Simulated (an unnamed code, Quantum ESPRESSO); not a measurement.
**Rb2Te (Fm-3m): zone-centre phonons**

Wanted: the vibrations of Rb2Te (Fm-3m) at Γ, by two programs.

Method: DFT LDA, scalar-relativistic, plane waves, PseudoDojo norm-conserving pseudopotentials, in Quantum ESPRESSO 7.5.

## Step 1: Set-up

Symmetry: Fm-3m, No. 225, cubic system. Conventional cell: a = 8.562 Å, b = 8.562 Å, c = 8.562 Å, α = 90.00°, β = 90.00°, γ = 90.00°. Nearest to Rb lie 4 Te at 3.71 Å. Nearest to Te lie 8 Rb at 3.71 Å. Farther neighbours and most contacts between anions are not listed.

## Step 2: A first look

Before anything dear is run, a loose run with smearing shows whether this is a metal and how far the cell is from rest.

Input file probe.in:

```
&CONTROL
  calculation = 'scf'
  prefix      = 'x'
  outdir      = './tmp'
  pseudo_dir  = './pseudo'
  tprnfor     = .true.
  tstress     = .true.
  verbosity   = 'high'
/
&SYSTEM
  ibrav       = 2
  celldm(1)   = 16.18022977
  nat         = 3
  ntyp        = 2
  ecutwfc     = 68.0
  occupations = 'smearing'
  smearing    = 'gaussian'
  degauss     = 0.01
/
&ELECTRONS
  conv_thr         = 1.0d-07
  mixing_beta      = 0.7
  electron_maxstep = 100
/
ATOMIC_SPECIES
 Rb     85.4678  Rb.upf
 Te    127.6000  Te.upf
ATOMIC_POSITIONS crystal
 Rb     0.750000000   0.750000000   0.750000000
 Rb     0.250000000   0.250000000   0.250000000
 Te     0.000000000   0.000000000   0.000000000
K_POINTS automatic
 4 4 4 0 0 0
```

Launch:

```console
OMP_NUM_THREADS=1 mpirun -n 4 pw.x -nk 4 -in probe.in > probe.out
```

The log of the run:

```text
[banners, grids, parts of the stress and lines that vanish by symmetry left out]
Program PWSCF v.7.5
     bravais-lattice index     =            2
     lattice parameter (alat)  =      16.1802  a.u.
[...]
kinetic-energy cutoff     =      68.0000  Ry
     charge density cutoff     =     272.0000  Ry
     scf convergence threshold =      1.0E-07
[...]
Exchange-correlation= SLA  PW   NOGX NOGC
                           (   1   4   0   0   0   0   0)
[...]
48 Sym. Ops., with inversion, found
[...]
(     0          1          0      )
                  (     0          0          1      )
[...]
(  0.0000000  1.0000000  0.0000000 )
                  (  0.0000000  0.0000000  1.0000000 )
[...]
(     1          0         -1      )
                  (     0          0         -1      )
[...]
(     0          1         -1      )
                  (     0          1          0      )
[...]
( -1.0000000  0.0000000  0.0000000 )
                  (  0.0000000  1.0000000  0.0000000 )
[...]
number of k points=     8  Gaussian smearing, width (Ry)=  0.0100
[...]
End of self-consistent calculation
[...]
the Fermi energy is     3.4136 ev
!    total energy              =    -317.91616338 Ry
[...]
convergence has been achieved in   8 iterations
[...]
atom    1 type  1   force =    -0.00000000   -0.00000000    0.00000000
     atom    2 type  1   force =     0.00000000    0.00000000    0.00000000
     atom    3 type  2   force =     0.00000000   -0.00000000    0.00000000
[...]
Total force =     0.000000     Total SCF correction =     0.000000
[...]
total   stress  (Ry/bohr**3)                   (kbar)     P=      -13.85
[...]
XML data file, charge density, pseudopotentials, collected wavefunctions

   JOB DONE.
```

The job ended after 6.1 s (4 MPI ranks of Arm Neoverse V2, shared host).

This step gave:

| Quantity | Value |
| --- | --- |
| volume per atom | 52.31 Å³ |
| pressure | -1.385 GPa |
| gap on the k-mesh | 1.648 eV |

A gap of 1.6 eV opens on this mesh, so the crystal is taken as an insulator; the start stands at -1.4 GPa.

## Step 3: Relaxing the cell and atoms

The harmonic expansion starts where the forces on the atoms vanish, and stress shifts the frequencies, so cell and atoms are relaxed with tight thresholds.

Input file relax.in:

```
&CONTROL
  calculation   = 'vc-relax'
  prefix        = 'x'
  outdir        = './tmp'
  pseudo_dir    = './pseudo'
  tprnfor       = .true.
  tstress       = .true.
  forc_conv_thr = 2.0d-05
  etot_conv_thr = 1.0d-07
  nstep         = 40
/
&SYSTEM
  ibrav       = 2
  celldm(1)   = 16.18022977
  nat         = 3
  ntyp        = 2
  ecutwfc     = 68.0
  occupations = 'fixed'
  nbnd        = 19
/
&ELECTRONS
  conv_thr         = 1.0d-11
  mixing_beta      = 0.7
  electron_maxstep = 100
/
&IONS
/
&CELL
  press_conv_thr = 0.1
/
ATOMIC_SPECIES
 Rb     85.4678  Rb.upf
 Te    127.6000  Te.upf
ATOMIC_POSITIONS crystal
 Rb     0.750000000   0.750000000   0.750000000
 Rb     0.250000000   0.250000000   0.250000000
 Te     0.000000000   0.000000000   0.000000000
K_POINTS automatic
 6 6 6 0 0 0
```

Launch:

```console
OMP_NUM_THREADS=1 mpirun -n 4 pw.x -nk 4 -in relax.in > relax.out
```

The log of the run:

```text
[banners, grids, parts of the stress and lines that vanish by symmetry left out]
[banner, memory and clock lines left out]
Program PWSCF v.7.5

[...]
kinetic-energy cutoff     =      68.0000  Ry
     charge density cutoff     =     272.0000  Ry
     scf convergence threshold =      1.0E-11
[...]
energy convergence thresh.=      1.0E-07
     force convergence thresh. =      2.0E-05
     press convergence thresh. =      1.0E-01
     Exchange-correlation= SLA  PW   NOGX NOGC
                           (   1   4   0   0   0   0   0)
[...]
48 Sym. Ops., with inversion, found
[...]
number of k points=    16
[...]
End of self-consistent calculation
[...]
highest occupied, lowest unoccupied level (ev):     2.5950    4.2431
!    total energy              =    -317.91620915 Ry
[...]
convergence has been achieved in  11 iterations
[...]
atom    1 type  1   force =    -0.00000000    0.00000000    0.00000000
     atom    2 type  1   force =     0.00000000    0.00000000   -0.00000000
     atom    3 type  2   force =     0.00000000   -0.00000000    0.00000000
     Total force =     0.000000     Total SCF correction =     0.000000
[...]
total   stress  (Ry/bohr**3)                   (kbar)     P=      -13.86
[...]
number of bfgs steps    =   0
[...]
CELL_PARAMETERS (alat= 16.18022977)
[...]
ATOMIC_POSITIONS (crystal)
Rb               0.7500000000        0.7500000000        0.7500000000
Rb               0.2500000000        0.2500000000        0.2500000000
Te               0.0000000000        0.0000000000       -0.0000000000
[...]
New effective cutoffs (rho, wfc):  273.17   68.31
[...]
End of self-consistent calculation
[...]
highest occupied, lowest unoccupied level (ev):     2.6414    4.3001
!    total energy              =    -317.91689248 Ry
[...]
convergence has been achieved in   7 iterations
[...]
atom    1 type  1   force =    -0.00000000   -0.00000000    0.00000000
     atom    2 type  1   force =     0.00000000    0.00000000   -0.00000000
     atom    3 type  2   force =     0.00000000    0.00000000    0.00000000
     Total force =     0.000000     Total SCF correction =     0.000000
[...]
total   stress  (Ry/bohr**3)                   (kbar)     P=      -13.05
[...]
number of bfgs steps    =   1
[...]
WARNING: bfgs curvature condition failed, Theta= 0.854
[...]
CELL_PARAMETERS (alat= 16.18022977)
[...]
ATOMIC_POSITIONS (crystal)
Rb               0.7500000000        0.7500000000        0.7500000000
[...]
New effective cutoffs (rho, wfc):  275.12   68.80
[...]
End of self-consistent calculation
[...]
highest occupied, lowest unoccupied level (ev):     2.7121    4.3867
!    total energy              =    -317.91783409 Ry
[...]
convergence has been achieved in   9 iterations
[...]
atom    1 type  1   force =     0.00000000    0.00000000    0.00000000
     atom    2 type  1   force =     0.00000000    0.00000000    0.00000000
     atom    3 type  2   force =    -0.00000000   -0.00000000   -0.00000000
     Total force =     0.000000     Total SCF correction =     0.000000
[...]
total   stress  (Ry/bohr**3)                   (kbar)     P=      -11.82
[...]
number of bfgs steps    =   2
[...]
CELL_PARAMETERS (alat= 16.18022977)
[...]
highest occupied, lowest unoccupied level (ev):     3.2560    5.0459
!    total energy              =    -317.92154465 Ry
[...]
convergence has been achieved in  10 iterations
[...]
Total force =     0.000000     Total SCF correction =     0.000000
[...]
total   stress  (Ry/bohr**3)                   (kbar)     P=       -1.84
[...]
number of bfgs steps    =   5
[...]
New effective cutoffs (rho, wfc):  292.13   73.06
[...]
highest occupied, lowest unoccupied level (ev):     3.3541    5.1635
!    total energy              =    -317.92161828 Ry
[...]
convergence has been achieved in   8 iterations
[...]
Total force =     0.000000     Total SCF correction =     0.000000
[...]
total   stress  (Ry/bohr**3)                   (kbar)     P=        0.12
[...]
number of bfgs steps    =   6
[...]
New effective cutoffs (rho, wfc):  291.97   73.02
[...]
highest occupied, lowest unoccupied level (ev):     3.3480    5.1561
!    total energy              =    -317.92161860 Ry
[...]
convergence has been achieved in   7 iterations
[...]
atom    2 type  1   force =     0.00000000    0.00000000    0.00000000
     atom    3 type  2   force =    -0.00000000   -0.00000000    0.00000000
     Total force =     0.000000     Total SCF correction =     0.000000
[...]
total   stress  (Ry/bohr**3)                   (kbar)     P=       -0.00
[...]
number of bfgs steps    =   7
[...]
small trust_radius: resetting bfgs history
[...]
CELL_PARAMETERS (alat= 16.18022977)
[...]
ATOMIC_POSITIONS (crystal)
[...]
New effective cutoffs (rho, wfc):  291.97   73.02
[...]
End of self-consistent calculation
[...]
highest occupied, lowest unoccupied level (ev):     3.3480    5.1561
!    total energy              =    -317.92161860 Ry
[...]
convergence has been achieved in   1 iterations
[...]
atom    1 type  1   force =     0.00000000   -0.00000000    0.00000000
     atom    2 type  1   force =     0.00000000    0.00000000   -0.00000000
     atom    3 type  2   force =     0.00000000    0.00000000    0.00000000
     Total force =     0.000000     Total SCF correction =     0.000000
[...]
total   stress  (Ry/bohr**3)                   (kbar)     P=       -0.00
[...]
bfgs converged in   9 scf cycles and   8 bfgs steps
[...]
End of BFGS Geometry Optimization
     Final enthalpy           =    -317.9216185993 Ry
     File ./tmp/x.bfgs deleted, as requested
[...]
CELL_PARAMETERS (alat= 16.18022977)
[...]
ATOMIC_POSITIONS (crystal)
[...]
Rb               0.2500000000        0.2500000000        0.2500000000
Te               0.0000000000        0.0000000000       -0.0000000000
[...]
Final scf calculation at the relaxed structure.
[...]
kinetic-energy cutoff     =      68.0000  Ry
     charge density cutoff     =     272.0000  Ry
     scf convergence threshold =      1.0E-13
[...]
press convergence thresh. =      1.0E-01
     Exchange-correlation= SLA  PW   NOGX NOGC
                           (   1   4   0   0   0   0   0)
[...]
48 Sym. Ops., with inversion, found
[...]
number of k points=    16
[...]
c_bands:  1 eigenvalues not converged
     c_bands:  1 eigenvalues not converged
[...]
End of self-consistent calculation
[...]
highest occupied, lowest unoccupied level (ev):     3.3480    5.1561
!    total energy              =    -317.92126267 Ry
[...]
convergence has been achieved in  13 iterations
[...]
atom    1 type  1   force =    -0.00000000   -0.00000000    0.00000000
     atom    2 type  1   force =     0.00000000    0.00000000    0.00000000
     atom    3 type  2   force =     0.00000000    0.00000000    0.00000000
     Total force =     0.000000     Total SCF correction =     0.000000
[...]
total   stress  (Ry/bohr**3)                   (kbar)     P=       -1.32
[...]
XML data file, charge density, pseudopotentials, collected wavefunctions
```

Run time: 93 s. Hardware: 4 MPI ranks.

The steps of the relaxation:

| step | energy less that of the first step (eV) | largest force (eV/Å) | pressure (GPa) | volume (Å³) |
| --- | --- | --- | --- | --- |
| 1 | 0.0000 | 0.0000 | -1.39 | 156.93 |
| 2 | -0.0093 | 0.0000 | -1.31 | 155.82 |
| 3 | -0.0221 | 0.0000 | -1.18 | 154.17 |
| 4 | -0.0388 | 0.0000 | -0.99 | 151.72 |
| 5 | -0.0578 | 0.0000 | -0.69 | 148.09 |
| 6 | -0.0726 | 0.0000 | -0.18 | 142.75 |
| 7 | -0.0736 | 0.0000 | 0.01 | 140.90 |
| 8 | -0.0736 | 0.0000 | 0.00 | 141.01 |
| 9 | -0.0736 | 0.0000 | 0.00 | 141.01 |
| 10 | -0.0688 | 0.0000 | -0.13 | 141.01 |

| conventional cell, symmetrised | before | after | change |
| --- | --- | --- | --- |
| a (Å) | 8.562 | 8.262 | -3.5 % |
| b (Å) | 8.562 | 8.262 | -3.5 % |
| c (Å) | 8.562 | 8.262 | -3.5 % |
| volume (Å³/atom) | 52.31 | 47.00 | -10.1 % |

The relaxed structure:

```
CELL_PARAMETERS angstrom
-4.13120 0.00000 4.13120
0.00000 4.13120 4.13120
-4.13120 4.13120 0.00000
ATOMIC_POSITIONS crystal
Rb 0.75000 0.75000 0.75000
Rb 0.25000 0.25000 0.25000
Te 0.00000 0.00000 0.00000
```

The last row of the table of steps is pw.x's closing run on a basis chosen anew for the final cell, so its energy can jump.

Read from the output:

```
volume per atom   : 47.00 Å³
pressure          : -0.132 GPa
gap on the k-mesh : 1.808 eV
```

The volume changes by -10.1 % from the cell with which this run began.

## Step 4: Self-consistent run for the response

Perturbation theory inherits every error of the wavefunctions, so the threshold is set near the limit of the arithmetic. With a gap, occupations are fixed, which also allows the response to an electric field.

Input file scf.in:

```
&CONTROL
  calculation = 'scf'
  prefix      = 'x'
  outdir      = './tmp'
  pseudo_dir  = './pseudo'
  tprnfor     = .true.
  tstress     = .true.
/
&SYSTEM
  ibrav       = 2
  celldm(1)   = 15.6136821
  nat         = 3
  ntyp        = 2
  ecutwfc     = 68.0
  occupations = 'fixed'
  nbnd        = 19
/
&ELECTRONS
  conv_thr         = 1.0d-12
  mixing_beta      = 0.7
  electron_maxstep = 100
/
ATOMIC_SPECIES
 Rb     85.4678  Rb.upf
 Te    127.6000  Te.upf
ATOMIC_POSITIONS crystal
 Rb     0.750000000   0.750000000   0.750000000
 Rb     0.250000000   0.250000000   0.250000000
 Te     0.000000000   0.000000000   0.000000000
K_POINTS automatic
 6 6 6 0 0 0
```

Launch:

```console
OMP_NUM_THREADS=1 mpirun -n 4 pw.x -nk 4 -in scf.in > scf.out
```

The log of the run:

```text
[banners, grids, parts of the stress and lines that vanish by symmetry left out]
[banner, memory and clock lines left out]
Program PWSCF v.7.5

[...]
kinetic-energy cutoff     =      68.0000  Ry
     charge density cutoff     =     272.0000  Ry
     scf convergence threshold =      1.0E-12
[...]
Exchange-correlation= SLA  PW   NOGX NOGC
                           (   1   4   0   0   0   0   0)
[...]
48 Sym. Ops., with inversion, found
[...]
number of k points=    16
[...]
End of self-consistent calculation
[...]
highest occupied, lowest unoccupied level (ev):     3.3480    5.1561
!    total energy              =    -317.92126267 Ry
[...]
convergence has been achieved in  13 iterations
[...]
atom    1 type  1   force =    -0.00000000   -0.00000000    0.00000000
     atom    2 type  1   force =     0.00000000    0.00000000    0.00000000
     atom    3 type  2   force =     0.00000000    0.00000000    0.00000000
     Total force =     0.000000     Total SCF correction =     0.000000
[...]
total   stress  (Ry/bohr**3)                   (kbar)     P=       -1.32
[...]
XML data file, charge density, pseudopotentials, collected wavefunctions
```

The job ended after 15 s (4 MPI ranks).

The cell stands at -0.13 GPa, close enough for phonons.

[end of part 1 of 3]

[Host names and launcher messages were left out of these logs when they were recorded.]

[Logs are printed without paths, hosts, clocks, repeated set-up lines and the standing remarks that a program may print on its own settings, such as how far it seeks lower states.]

[Hosts, paths, dates, database ids (printed as entryN), source tags and the programs' standing remarks are cut or masked in the printed files.]
